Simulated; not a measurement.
## Collinear magnetic orders of FePt3 (Isoferroplatinum)

Wanted: the moments of FePt3 (Isoferroplatinum) and the energy of each order that was tried.

Calculated with an electronic-structure code; PBEsol; plane-wave spin-polarised DFT, collinear, default PAW files, self-consistent single point.

In doubt: couplings from runs with rigid moments are approximate, which bears on exchange couplings and what follows from them.

## (1) The starting structure

Symmetry: Pm-3m, No. 221, cubic system. Conventional cell: a = 3.864 Å, b = 3.864 Å, c = 3.864 Å, α = 90.00°, β = 90.00°, γ = 90.00°. Fe has 12 Pt at 2.73 Å nearest. Nearest to Pt lie 4 Fe at 2.73 Å and 8 Pt at 2.73 Å. Farther neighbours are not listed.

## (2) Start 1: ferro +

The density is converged from the given moments; the state reached depends on that start.

All moments start parallel, the simplest order.

Contents of input.yaml:

```yaml
crystal:
  lattice:
    - [3.864, 0.0, 0.0]
    - [0.0, 3.864, 0.0]
    - [0.0, 0.0, 3.864]
  atoms:
    - { symbol: Fe, position: [0.0, 0.0, 0.0], spin: 2.8 }
    - { symbol: Pt, position: [0.0, 0.5, 0.5] }
    - { symbol: Pt, position: [0.5, 0.0, 0.5] }
    - { symbol: Pt, position: [0.5, 0.5, 0.0] }
magnetization:
  spin_polarized: true
kpoints:
  mp_grid: { grid: [12, 12, 12] }
hamiltonian:
  xc: pbesol
scf:
  occupations: { method: fermi_dirac, width: 0.05 }
  lower_state_search: "off"
checkpoint:
  write: ground.run
  compress: false
  write_wavefunctions: false
  write_every: 100000
```

Run with:

```console
$ dft run input.yaml --threads 4 --pin off --max-ram 8192MiB --backend cpu --events-out ev --progress --plain --runs-dir out
```

Numbers of over 12 decimals in the logs are rounded to 6 here.

The program printed:

```text
Engine: dft, x86_64-unknown-linux-gnu
Pseudopotentials: kind: paw
Pseudopotential: Fe, paw, valence charge 16, recommended cutoff 420 eV (normal), Fe.paw
Pseudopotential: Pt, paw, valence charge 18, recommended cutoff 420 eV (normal), Pt.paw
Functional definition: PBEsol
  exchange = pbesol_x
  correlation = pbesol_c
Crystal: 4 atoms, lattice volume = 57.691 Å³
Basis set: ecut = 420 eV, 1141 PW (Γ)
Bands: 44, of which v1, the nominal top of the filled ones, is band 35 counted from 1 (34 counted from 0)
Symmetry: 48 space group operations
Space group: Pm-3m (ITA 221), of the structure as read, at distance tolerance 3.9e-5 Å
Magnetic group: BNS 221.92 (UNI 1594), of the structure as read, at distance tolerance 3.9e-5 Å
k-points: 84 of 1728
Non-local potential: Fe, projectors of the file, l = 0: 3, l = 1: 2, l = 2: 3, l = 3: 1
Non-local potential: Pt, projectors of the file, l = 0: 3, l = 1: 2, l = 2: 2, l = 3: 1
PAW form: soft (Blöchl's): semilocal exchange-correlation on the pseudo side does not see the compensation charge
PAW frozen core: Fe, regenerated for the run's functional, and the local potential with it (the file was generated under x = pbe(κ = 0.804, μ = 0.219515), c = pbe(β = 0.066725))
PAW frozen core: Pt, regenerated for the run's functional, and the local potential with it (the file was generated under x = pbe(κ = 0.804, μ = 0.219515), c = pbe(β = 0.066725))
PAW one-centre angular grid: Fe, 590 points (default); XC on 64 Gauss nodes
PAW one-centre angular grid: Pt, 590 points (default); XC on 64 Gauss nodes
Initial density: superposition of atomic densities (chi_scale 0.1, normalization cell)
Starting moments: Σ|m| = 2.8 μB on 1 of 4 sites
Initial wavefunctions: pseudopotential atomic-orbital guess
Functional: x = pbesol(κ = 0.804, μ = 0.123457), c = pbesol(β = 0.046)
SCF iter   1: F=—  HF=-41605.826659 eV  |F-HF|=—  |Δ(HF+E_count)|=         —  Δρ=2.08e-1 (↑7.84e-2 ↓2.08e-1)  dr2=6.31e1  dr2_m=3.02e0  M=1.807 μB ∫|m|=1.857 μB  β_m=0.30  ethr=3.10e-3  ⟨swp⟩=5.8  Hψ=24060  notcnv=0  defer=19
preconditioner: auto → Kerker (q_TF=auto, 2.818 Å⁻¹)  [metal: Δε(μ)=0.004 eV  Ē_g=8.555 eV  σ=0.050 eV  W_gap=0.02  n_scr=26 (ndim 8)  ℏωp=30.1 eV  f_vac=0.000  D(μ)=5.31/eV (n_scr^D=80)]
spin=Collinear: Kerker preconditioning applied to the charge; magnetization (m = ρ↑ − ρ↓) channel mixes plain (no charge-response kernel on spin).
SCF iter   2: F=—  HF=-41604.675255 eV  |F-HF|=—  |Δ(HF+E_count)|=    1.15e0  Δρ=1.77e-1 (↑1.08e-1 ↓1.77e-1)  dr2=4.18e1  dr2_m=8.79e-1  M=3.881 μB ∫|m|=3.889 μB  β_m=1.00  ethr=3.10e-3  ⟨swp⟩=3.4  Hψ=16574  notcnv=0  defer=302
SCF iter   3: F=—  HF=-41601.060458 eV  |F-HF|=—  |Δ(HF+E_count)|=    3.61e0  Δρ=4.22e-2 (↑2.32e-2 ↓4.22e-2)  dr2=1.71e0  dr2_m=7.19e-2  M=3.924 μB ∫|m|=3.986 μB  β_m=0.30  ethr=3.10e-3  ⟨swp⟩=3.2  Hψ=15287  notcnv=0  defer=263
SCF iter   4: F=—  HF=-41601.196164 eV  |F-HF|=—  |Δ(HF+E_count)|=   1.36e-1  Δρ=8.66e-2 (↑3.36e-2 ↓8.66e-2)  dr2=8.83e0  dr2_m=4.76e-1  M=3.041 μB ∫|m|=3.148 μB  β_m=0.30  ethr=2.44e-3  ⟨swp⟩=2.3  Hψ=15178  notcnv=0  defer=289
SCF iter   5: F=—  HF=-41601.050296 eV  |F-HF|=—  |Δ(HF+E_count)|=   1.46e-1  Δρ=7.74e-2 (↑1.71e-2 ↓7.74e-2)  dr2=3.91e0  dr2_m=9.28e-1  M=4.336 μB ∫|m|=4.415 μB  β_m=1.00  ethr=2.44e-3  ⟨swp⟩=2.4  Hψ=12806  notcnv=0  defer=290
SCF iter   6: F=—  HF=-41600.711491 eV  |F-HF|=—  |Δ(HF+E_count)|=   3.39e-1  Δρ=1.85e-2 (↑1.42e-2 ↓1.85e-2)  dr2=5.45e-2  dr2_m=1.31e-1  M=4.083 μB ∫|m|=4.185 μB  β_m=0.30  ethr=2.44e-3  ⟨swp⟩=2.0  Hψ=9516  notcnv=0  defer=286
SCF iter   7: F=—  HF=-41600.880108 eV  |F-HF|=—  |Δ(HF+E_count)|=   1.69e-1  Δρ=1.50e-2 (↑1.22e-2 ↓1.50e-2)  dr2=5.39e-1  dr2_m=6.02e-3  M=4.344 μB ∫|m|=4.444 μB  β_m=1.00  ethr=7.79e-5  ⟨swp⟩=2.0  Hψ=12817  notcnv=0  defer=287
SCF iter   8: F=—  HF=-41600.943181 eV  |F-HF|=—  |Δ(HF+E_count)|=   6.31e-2  Δρ=1.04e-2 (↑1.04e-2 ↓9.93e-3)  dr2=3.13e-1  dr2_m=6.88e-4  M=4.365 μB ∫|m|=4.476 μB  β_m=0.30  ethr=7.79e-5  ⟨swp⟩=2.0  Hψ=8561  notcnv=0  defer=287
SCF iter   9: F=—  HF=-41600.974223 eV  |F-HF|=—  |Δ(HF+E_count)|=   3.10e-2  Δρ=1.10e-2 (↑5.91e-3 ↓1.10e-2)  dr2=3.01e-2  dr2_m=3.70e-2  M=4.210 μB ∫|m|=4.329 μB  β_m=0.30  ethr=7.79e-5  ⟨swp⟩=2.0  Hψ=12048  notcnv=0  defer=287
SCF iter  10: F=—  HF=-41600.997549 eV  |F-HF|=—  |Δ(HF+E_count)|=   2.33e-2  Δρ=3.16e-3 (↑3.16e-3 ↓2.60e-3)  dr2=4.18e-4  dr2_m=4.34e-3  M=4.274 μB ∫|m|=4.394 μB  β_m=1.00  ethr=4.30e-5  ⟨swp⟩=1.7  Hψ=8271  notcnv=0  defer=287
[...]
Mixer restart at iter 14: flushing history
spin-set hold released at iteration 14 (site moments contracting): the magnetisation degrees of freedom join the quasi-Newton model from the next iteration; the mixer history was flushed
SCF iter  15: F=—  HF=-41601.020304 eV  |F-HF|=—  |Δ(HF+E_count)|=   1.36e-3  Δρ=3.71e-3 (↑6.72e-4 ↓3.71e-3)  dr2=6.98e-3  dr2_m=2.31e-3  M=4.300 μB ∫|m|=4.432 μB  β_m=0.26  ethr=5.97e-7  ⟨swp⟩=2.0  Hψ=12792  notcnv=0  defer=287
SCF iter  16: F=—  HF=-41601.020279 eV  |F-HF|=—  |Δ(HF+E_count)|=   2.50e-5  Δρ=1.04e-3 (↑1.04e-3 ↓4.77e-4)  dr2=1.68e-3  dr2_m=6.00e-5  M=4.331 μB ∫|m|=4.461 μB  β_m=0.18  ethr=5.97e-7  ⟨swp⟩=2.0  Hψ=12123  notcnv=0  defer=287
SCF iter  17: F=—  HF=-41601.020795 eV  |F-HF|=—  |Δ(HF+E_count)|=   5.16e-4  Δρ=5.60e-4 (↑5.60e-4 ↓1.46e-4)  dr2=2.52e-4  dr2_m=5.14e-5  M=4.328 μB ∫|m|=4.459 μB  β_m=0.61  ethr=5.97e-7  ⟨swp⟩=1.5  Hψ=7286  notcnv=0  defer=287
SCF iter  18: F=—  HF=-41601.021153 eV  |F-HF|=—  |Δ(HF+E_count)|=   3.57e-4  Δρ=1.03e-4 (↑1.03e-4 ↓4.91e-5)  dr2=6.86e-6  dr2_m=2.56e-6  M=4.331 μB ∫|m|=4.465 μB  β_m=0.73  ethr=3.60e-7  ⟨swp⟩=2.0  Hψ=11859  notcnv=0  defer=287
SCF iter  19: F=—  HF=-41601.021165 eV  |F-HF|=—  |Δ(HF+E_count)|=   1.27e-5  Δρ=3.16e-5 (↑1.15e-5 ↓3.16e-5)  dr2=2.82e-7  dr2_m=2.19e-7  M=4.332 μB ∫|m|=4.466 μB  β_m=0.87  ethr=9.80e-9  ⟨swp⟩=2.0  Hψ=12385  notcnv=0  defer=287
SCF iter  20: F=—  HF=-41601.021165 eV  |F-HF|=—  |Δ(HF+E_count)|=   1.47e-7  Δρ=2.34e-5 (↑9.95e-6 ↓2.34e-5)  dr2=7.05e-7  dr2_m=3.47e-8  M=4.332 μB ∫|m|=4.466 μB  β_m=0.87  ethr=1.43e-10  ⟨swp⟩=2.6  Hψ=14496  notcnv=0
iter 21 met the thresholds in force, and the SCF goes on: an eigenvalue changes by 0.74 meV, over its tolerance of 0.50 meV (output.eigenvalues, Limitations)
SCF iter  21: F=-41601.021165 eV  HF=-41601.021165 eV  |F-HF|=1.31e-8  |Δ(HF+E_count)|=   2.95e-8  Δρ=4.95e-6 (↑4.38e-7 ↓4.95e-6)  dr2=1.57e-8  dr2_m=3.47e-9  M=4.332 μB ∫|m|=4.466 μB  β_m=0.93  ethr=1.43e-10  ⟨swp⟩=1.1  Hψ=15328  notcnv=0
SCF iter  22: F=-41601.021165 eV  HF=-41601.021165 eV  |F-HF|=2.48e-8  |Δ(HF+E_count)|=  9.17e-10  Δρ=5.48e-6 (↑9.44e-7 ↓5.48e-6)  dr2=2.71e-8  dr2_m=3.22e-9  M=4.332 μB ∫|m|=4.466 μB  ethr=2.24e-11  ⟨swp⟩=1.0  Hψ=15162  notcnv=0
SCF 1 converged in 22 iterations: F = -41601.021165 eV  dr2 = 2.71e-8
  greatest PAW one-centre occupation: 1.003 electrons in one spin orbital (limit 2), on the Fe atom at site 0 (counted from 0), in its partial waves of l = 1
SCF converged after 22 iterations
an eigenvalue changed by more than its tolerance at an iteration that met the thresholds in force, so the SCF went on 1 time: the last check found none over its tolerance
Magnetization: 4.3322 μB (37.1661 up, 32.8339 down)
Absolute magnetization: 4.4668 μB (∫|ρ↑−ρ↓|, with the PAW one-centre terms)
Spin contamination: 0.1009 ħ² per cell (⟨S²⟩ above its minimum at these occupations)
Per-site moments (μB) at R_I (Å): [(3.255573, 1.127057), (0.369326, 1.127057), (0.369326, 1.127057), (0.369326, 1.127057)]
Free energy (F): -41601.021165 eV
Harris-Foulkes:  -41601.021165 eV  (|F-HF|=2.48e-8)
Internal energy: -41600.984899 eV  (E = F + TS)
E sigma→0 (E₀):  -41601.003032 eV
Entropy (-TS):   -0.036266 eV (-9.067 meV/atom)
Fermi energy:    22.126295 eV
--- Per-component energies (eV) ---
  E_band       = -634.362312
  E_kinetic    = 2259.207730
  E_local      = -6570.341519  (includes V_loc(G=0)·N_el)
  E_nonlocal   = 832.808634
  E_hartree    = 2537.730719
  E_xc         = -897.772203
  E_vxc        = -1058.146597  (∫ρ·V_xc dr)
  E_paw        = -29285.867415  (= ΣΔE_a)
  E_vpaw       = -1173.349545  (= ΣTr[D̂ρ^β])
  E_aug_tail   = 0.001422  (compensation charges beyond the density's cutoff)
  E_ewald      = -10477.792411
  E_core_change = 1.040145  (= ΣΔE_core)
  E_smearing   = -0.036266  (= −TS)
  E_closure    = 0.000000  (closes the sum)
  Σ components = -41601.021165   (vs F -41601.021165, Δ=0.00e0)
```

Run time: 20 s. Hardware: 4 threads of Intel Xeon Platinum 8259CL at 2.50GHz (Skylake/Cascade Lake), shared host; peak memory 0.62 GiB.

Site moment by atom:

| atom | site moment (μB) |
| --- | --- |
| Fe1 | 3.26 |
| Pt2 | 0.37 |
| Pt3 | 0.37 |
| Pt4 | 0.37 |

The run ends ferromagnetic, with moments up to 3.26 μB.

## (3) Start 2: antiferro q=(0,0,1/2) +−

Wavevectors q are in fractions of the reciprocal vectors of the first cell as typed.

Now an order with opposed moments, at the same cutoff and smearing.

The cell is doubled to 8 atoms to hold this order.

input.yaml, the sections that differ from step 2:

```yaml
crystal:
  lattice:
    - [3.864, 0.0, 0.0]
    - [0.0, 3.864, 0.0]
    - [0.0, 0.0, 7.728]
  atoms:
    - { symbol: Fe, position: [0.0, 0.0, 0.0], spin: 2.8 }
    - { symbol: Fe, position: [0.0, 0.0, 0.5], spin: -2.8 }
    - { symbol: Pt, position: [0.0, 0.5, 0.25] }
    - { symbol: Pt, position: [0.0, 0.5, 0.75] }
    - { symbol: Pt, position: [0.5, 0.0, 0.25] }
    - { symbol: Pt, position: [0.5, 0.0, 0.75] }
    - { symbol: Pt, position: [0.5, 0.5, 0.0] }
    - { symbol: Pt, position: [0.5, 0.5, 0.5] }
kpoints:
  mp_grid: { grid: [12, 12, 6] }
# magnetization, hamiltonian, scf, checkpoint: as in step 2
```

The program printed:

```text
[...]
Crystal: 8 atoms, lattice volume = 115.383 Å³
Basis set: ecut = 420 eV, 2281 PW (Γ)
Bands: 88, of which v1, the nominal top of the filled ones, is band 70 counted from 1 (69 counted from 0)
Symmetry: 16 space group operations
[...]
k-points: 112 of 864
[...]
Starting moments: Σ|m| = 5.6 μB on 2 of 8 sites
Starting magnetic order: antiferromagnet; a translation exchanges its spin sublattices: spin-degenerate at every k-point
[...]
SCF iter   1: F=—  HF=-83211.527140 eV  |F-HF|=—  |Δ(HF+E_count)|=         —  Δρ=1.59e-1 (↑1.59e-1 ↓1.59e-1)  dr2=1.28e2  dr2_m=6.28e0  M=0.000 μB ∫|m|=2.558 μB  β_m=0.30  ethr=3.10e-3  ⟨swp⟩=5.1  Hψ=30919  notcnv=0  defer=218
[...]
SCF iter  15: F=—  HF=-83202.191885 eV  |F-HF|=—  |Δ(HF+E_count)|=   1.06e-3  Δρ=1.87e-4 (↑1.87e-4 ↓1.87e-4)  dr2=1.08e-4  dr2_m=1.88e-5  M=0.000 μB ∫|m|=7.229 μB  β_m=0.30  ethr=8.38e-7  ⟨swp⟩=1.6  Hψ=10883  notcnv=0  defer=756
[...]
spin-set hold released at iteration 15 (site moments' squared step at or under half its running peak, from the soft ceiling on): the magnetisation degrees of freedom join the quasi-Newton model from the next iteration; the mixer history was flushed
SCF iter  16: F=—  HF=-83202.193685 eV  |F-HF|=—  |Δ(HF+E_count)|=   1.80e-3  Δρ=2.97e-4 (↑2.97e-4 ↓2.97e-4)  dr2=8.47e-5  dr2_m=8.46e-5  M=0.000 μB ∫|m|=7.235 μB  β_m=0.63  ethr=7.72e-8  ⟨swp⟩=2.0  Hψ=16178  notcnv=0  defer=756
[...]
SCF iter  23: F=-83202.195687 eV  HF=-83202.195687 eV  |F-HF|=2.83e-8  |Δ(HF+E_count)|=   3.04e-8  Δρ=2.51e-6 (↑2.51e-6 ↓2.51e-6)  dr2=3.01e-8  dr2_m=1.18e-9  M=0.000 μB ∫|m|=7.255 μB  ethr=7.14e-11  ⟨swp⟩=1.0  Hψ=19405  notcnv=0
SCF 1 converged in 23 iterations: F = -83202.195687 eV  dr2 = 3.01e-8
[...]
SCF converged after 23 iterations
Magnetization: 0.0000 μB (70.0000 up, 70.0000 down)
Absolute magnetization: 7.2706 μB (∫|ρ↑−ρ↓|, with the PAW one-centre terms)
[...]
Per-site moments (μB) at R_I (Å): [(3.278436, 1.127057), (-3.278436, 1.127057), (-1.2958846336992027e-15, 1.127057), (1.303351679784338e-15, 1.127057), (-1.2609120074691104e-15, 1.127057), (1.2688188658088508e-15, 1.127057), (0.150906, 1.127057), (-0.150906, 1.127057)]
Free energy (F): -83202.195687 eV
[...]
Internal energy: -83202.136616 eV  (E = F + TS)
E sigma→0 (E₀):  -83202.166151 eV
Entropy (-TS):   -0.059071 eV (-7.384 meV/atom)
Fermi energy:    22.068292 eV
[...]
```

Wall time 38 s (4 threads); peak memory 1.5 GiB; 2.4 min of CPU time.

Site moment by atom:

| atom | site moment (μB) |
| --- | --- |
| Fe1 | 3.28 |
| Fe2 | -3.28 |
| Pt3 | 0.00 |
| Pt4 | 0.00 |
| Pt5 | 0.00 |
| Pt6 | 0.00 |
| Pt7 | 0.15 |
| Pt8 | -0.15 |

The run ends antiferromagnetic, with moments up to 3.28 μB, 19.2 meV an atom below the first run in free energy.

## (4) Start 3: antiferro q=(0,1/2,1/2) +−

The density is converged from the given moments; the state reached depends on that start.

This order needs a doubled cell of 8 atoms.

This run holds the same structure in another cell (b 3.864 → 7.728 Å, c 7.728 → 5.465 Å, α 90.0 → 45.0°).

input.yaml, the sections that differ from step 3:

```yaml
crystal:
  lattice:
    - [3.864, 0.0, 0.0]
    - [0.0, 7.728, 0.0]
    - [0.0, 3.864, 3.864]
  atoms:
    - { symbol: Fe, position: [0.0, 0.0, 0.0], spin: 2.8 }
    - { symbol: Fe, position: [0.0, 0.5, 0.0], spin: -2.8 }
    - { symbol: Pt, position: [0.0, 0.0, 0.5] }
    - { symbol: Pt, position: [0.0, 0.5, 0.5] }
    - { symbol: Pt, position: [0.5, 0.75, 0.5] }
    - { symbol: Pt, position: [0.5, 0.25, 0.5] }
    - { symbol: Pt, position: [0.5, 0.25, 0.0] }
    - { symbol: Pt, position: [0.5, 0.75, 0.0] }
kpoints:
  mp_grid: { grid: [12, 6, 12] }
# magnetization, hamiltonian, scf, checkpoint: as in step 3
```

The program printed:

```text
[...]
Crystal: 8 atoms, lattice volume = 115.383 Å³
Basis set: ecut = 420 eV, 2273 PW (Γ)
Bands: 88, of which v1, the nominal top of the filled ones, is band 70 counted from 1 (69 counted from 0)
[... 1 set-up line left out ...]
[...]
k-points: 112 of 864
[...]
Starting moments: Σ|m| = 5.6 μB on 2 of 8 sites
[...]
Free energy (F): -83202.233205 eV
[...]
Internal energy: -83202.174221 eV  (E = F + TS)
E sigma→0 (E₀):  -83202.203713 eV
Entropy (-TS):   -0.058985 eV (-7.373 meV/atom)
Fermi energy:    22.064880 eV
[...]
[key lines of the parts left out:]
SCF converged after 23 iterations
Magnetization: 0.0000 μB (70.0000 up, 70.0000 down)
```

It took 40 s on 4 threads; peak memory 1.5 GiB; 2.5 min of CPU time.

Site moment by atom:

| atom | site moment (μB) |
| --- | --- |
| Fe1 | 3.25 |
| Fe2 | -3.25 |
| Pt3 | 0.00 |
| Pt4 | 0.00 |
| Pt5 | 0.00 |
| Pt6 | 0.00 |
| Pt7 | 0.00 |
| Pt8 | 0.00 |

The run ends antiferromagnetic, with moments up to 3.25 μB, 23.9 meV an atom below the first run in free energy.

## (5) Order 4, typed as antiferro q=(1/2,1/2,1/2) +−

This order needs a doubled cell of 8 atoms.

This run holds the same structure in another cell (a 3.864 → 7.728 Å, b 7.728 → 5.465 Å, α 45.0 → 60.0°, β 90.0 → 45.0°, γ 90.0 → 45.0°).

input.yaml, the sections that differ from step 4:

```yaml
crystal:
  lattice:
    - [7.728, 0.0, 0.0]
    - [3.864, 3.864, 0.0]
    - [3.864, 0.0, 3.864]
  atoms:
    - { symbol: Fe, position: [0.0, 0.0, 0.0], spin: 2.8 }
    - { symbol: Fe, position: [0.5, 0.0, 0.0], spin: -2.8 }
    - { symbol: Pt, position: [0.5, 0.5, 0.5] }
    - { symbol: Pt, position: [0.0, 0.5, 0.5] }
    - { symbol: Pt, position: [0.0, 0.0, 0.5] }
    - { symbol: Pt, position: [0.5, 0.0, 0.5] }
    - { symbol: Pt, position: [0.0, 0.5, 0.0] }
    - { symbol: Pt, position: [0.5, 0.5, 0.0] }
kpoints:
  mp_grid: { grid: [6, 12, 12] }
# magnetization, hamiltonian, scf, checkpoint: as in step 4
```

The program printed:

```text
[...]
Crystal: 8 atoms, lattice volume = 115.383 Å³
Basis set: ecut = 420 eV, 2229 PW (Γ)
Bands: 88, of which v1, the nominal top of the filled ones, is band 70 counted from 1 (69 counted from 0)
[... 1 set-up line left out ...]
[...]
k-points: 44 of 864
[...]
Starting moments: Σ|m| = 5.6 μB on 2 of 8 sites
[...]
Free energy (F): -83202.020739 eV
[...]
Internal energy: -83201.962101 eV  (E = F + TS)
E sigma→0 (E₀):  -83201.991420 eV
Entropy (-TS):   -0.058638 eV (-7.330 meV/atom)
Fermi energy:    22.068742 eV
[...]
[key lines of the parts left out:]
SCF converged after 20 iterations
Magnetization: 0.0000 μB (70.0000 up, 70.0000 down)
```

It took 15 s on 4 threads; peak memory 0.96 GiB.

The run ends antiferromagnetic, with moments up to 3.32 μB, 2.70 meV an atom above the first run in free energy.

## (6) Ranking

Lowest of the starts tried; no proof of the ground state. Ranking, by row:

| typed order | final state | order kept | energy over the lowest (meV an atom) | energy (meV a magnetic atom) | largest moment (μB) | net moment (μB a cell) | atoms |
| --- | --- | --- | --- | --- | --- | --- | --- |
| antiferro q=(0,1/2,1/2) +- | antiferromagnetic | yes | 0 | 0 | 3.254 | 0 | 8 |
| antiferro q=(0,0,1/2) +- | antiferromagnetic | yes | 4.69 | 18.76 | 3.278 | 0 | 8 |
| ferro + | ferromagnetic | yes | 23.86 | 95.44 | 3.256 | 4.332 | 4 |
| antiferro q=(1/2,1/2,1/2) +- | antiferromagnetic | yes | 26.56 | 106.2 | 3.324 | 0 | 8 |

## (7) Against a Heisenberg model

Couplings from a run on the lowest state (rigid moments), for some of the shells:

| pair | distance (Å) | mean J (meV) | range within the shell (meV) |
| --- | --- | --- | --- |
| Fe–Fe | 3.86 | -1.99 | 4.1 |
| Fe–Fe | 5.46 | -6.69 | 3.3 |
| Fe–Fe | 6.69 | -0.117 | 0 |
| Fe–Fe | 7.73 | 0.538 | 0.50 |
| Fe–Fe | 8.64 | 0.00928 | 0.61 |
| Fe–Fe | 9.46 | 0.230 | 0.48 |

With E = −Σ J e·e over ordered pairs, summed pair by pair out to 10.93 Å, the orders cost (meV a magnetic atom):

| typed order | self-consistent | from the couplings |
| --- | --- | --- |
| antiferro q=(0,1/2,1/2) +- | 0.0 | 0.0 |
| antiferro q=(0,0,1/2) +- | 18.8 | -9.3 |
| ferro + | 95.4 | 109.5 |
| antiferro q=(1/2,1/2,1/2) +- | 106.2 | 84.2 |

## (8) What came out

- lowest state found: antiferromagnetic (typed antiferro q=(0,1/2,1/2) +−)
- largest site moment in that state: 3.25 μB
- net moment a cell in that state: 0 μB
- next state: antiferromagnetic, 18.8 meV a magnetic atom higher

**Reading.** Of the runs that finished, the antiferromagnetic state from the start «antiferro q=(0,1/2,1/2) +−» lies lowest, with moments up to 3.25 μB, 19 meV a magnetic atom below the next, another antiferromagnetic state. The moments on Fe change by no more than 3 % between the orders, so they keep their size. A coupling run on the lowest state with moments reads a negative rotation (-20 meV a cell at q = (0.17, 0.00, -0.50) of its cell, a point of a coarse mesh), so another order, collinear or not, may lie lower; for orders in the ranking the self-consistent energies outweigh this reading. The couplings rank the orders otherwise than the self-consistent runs; why was not tested.

To bear in mind: Only free energies at a smearing of 0.05 eV are compared; with states at the Fermi level the differences shift at zero width. Only the starts of this study were tried; further patterns, canted and longer-period orders are not in the ranking. The cell is a database entry; whether it is the phase that this substance takes at low temperature was not checked, so the results belong to this structure alone. The program's own search for lower states was off in the run that this rests on.

[Logs and program files are shortened in this print: banners, set-up blocks, solver, clock and traceback lines can be left out without a mark of their own.]

[Logs are printed without paths, hosts, clocks, repeated set-up lines and the standing remarks that a program may print on its own settings, such as how far it seeks lower states.]

[Hosts, paths, dates, database ids (printed as entryN), source tags and the programs' standing remarks are cut or masked in the printed files.]

[Where a cell is said to come from a database of computed structures, the database is the Materials Project.]
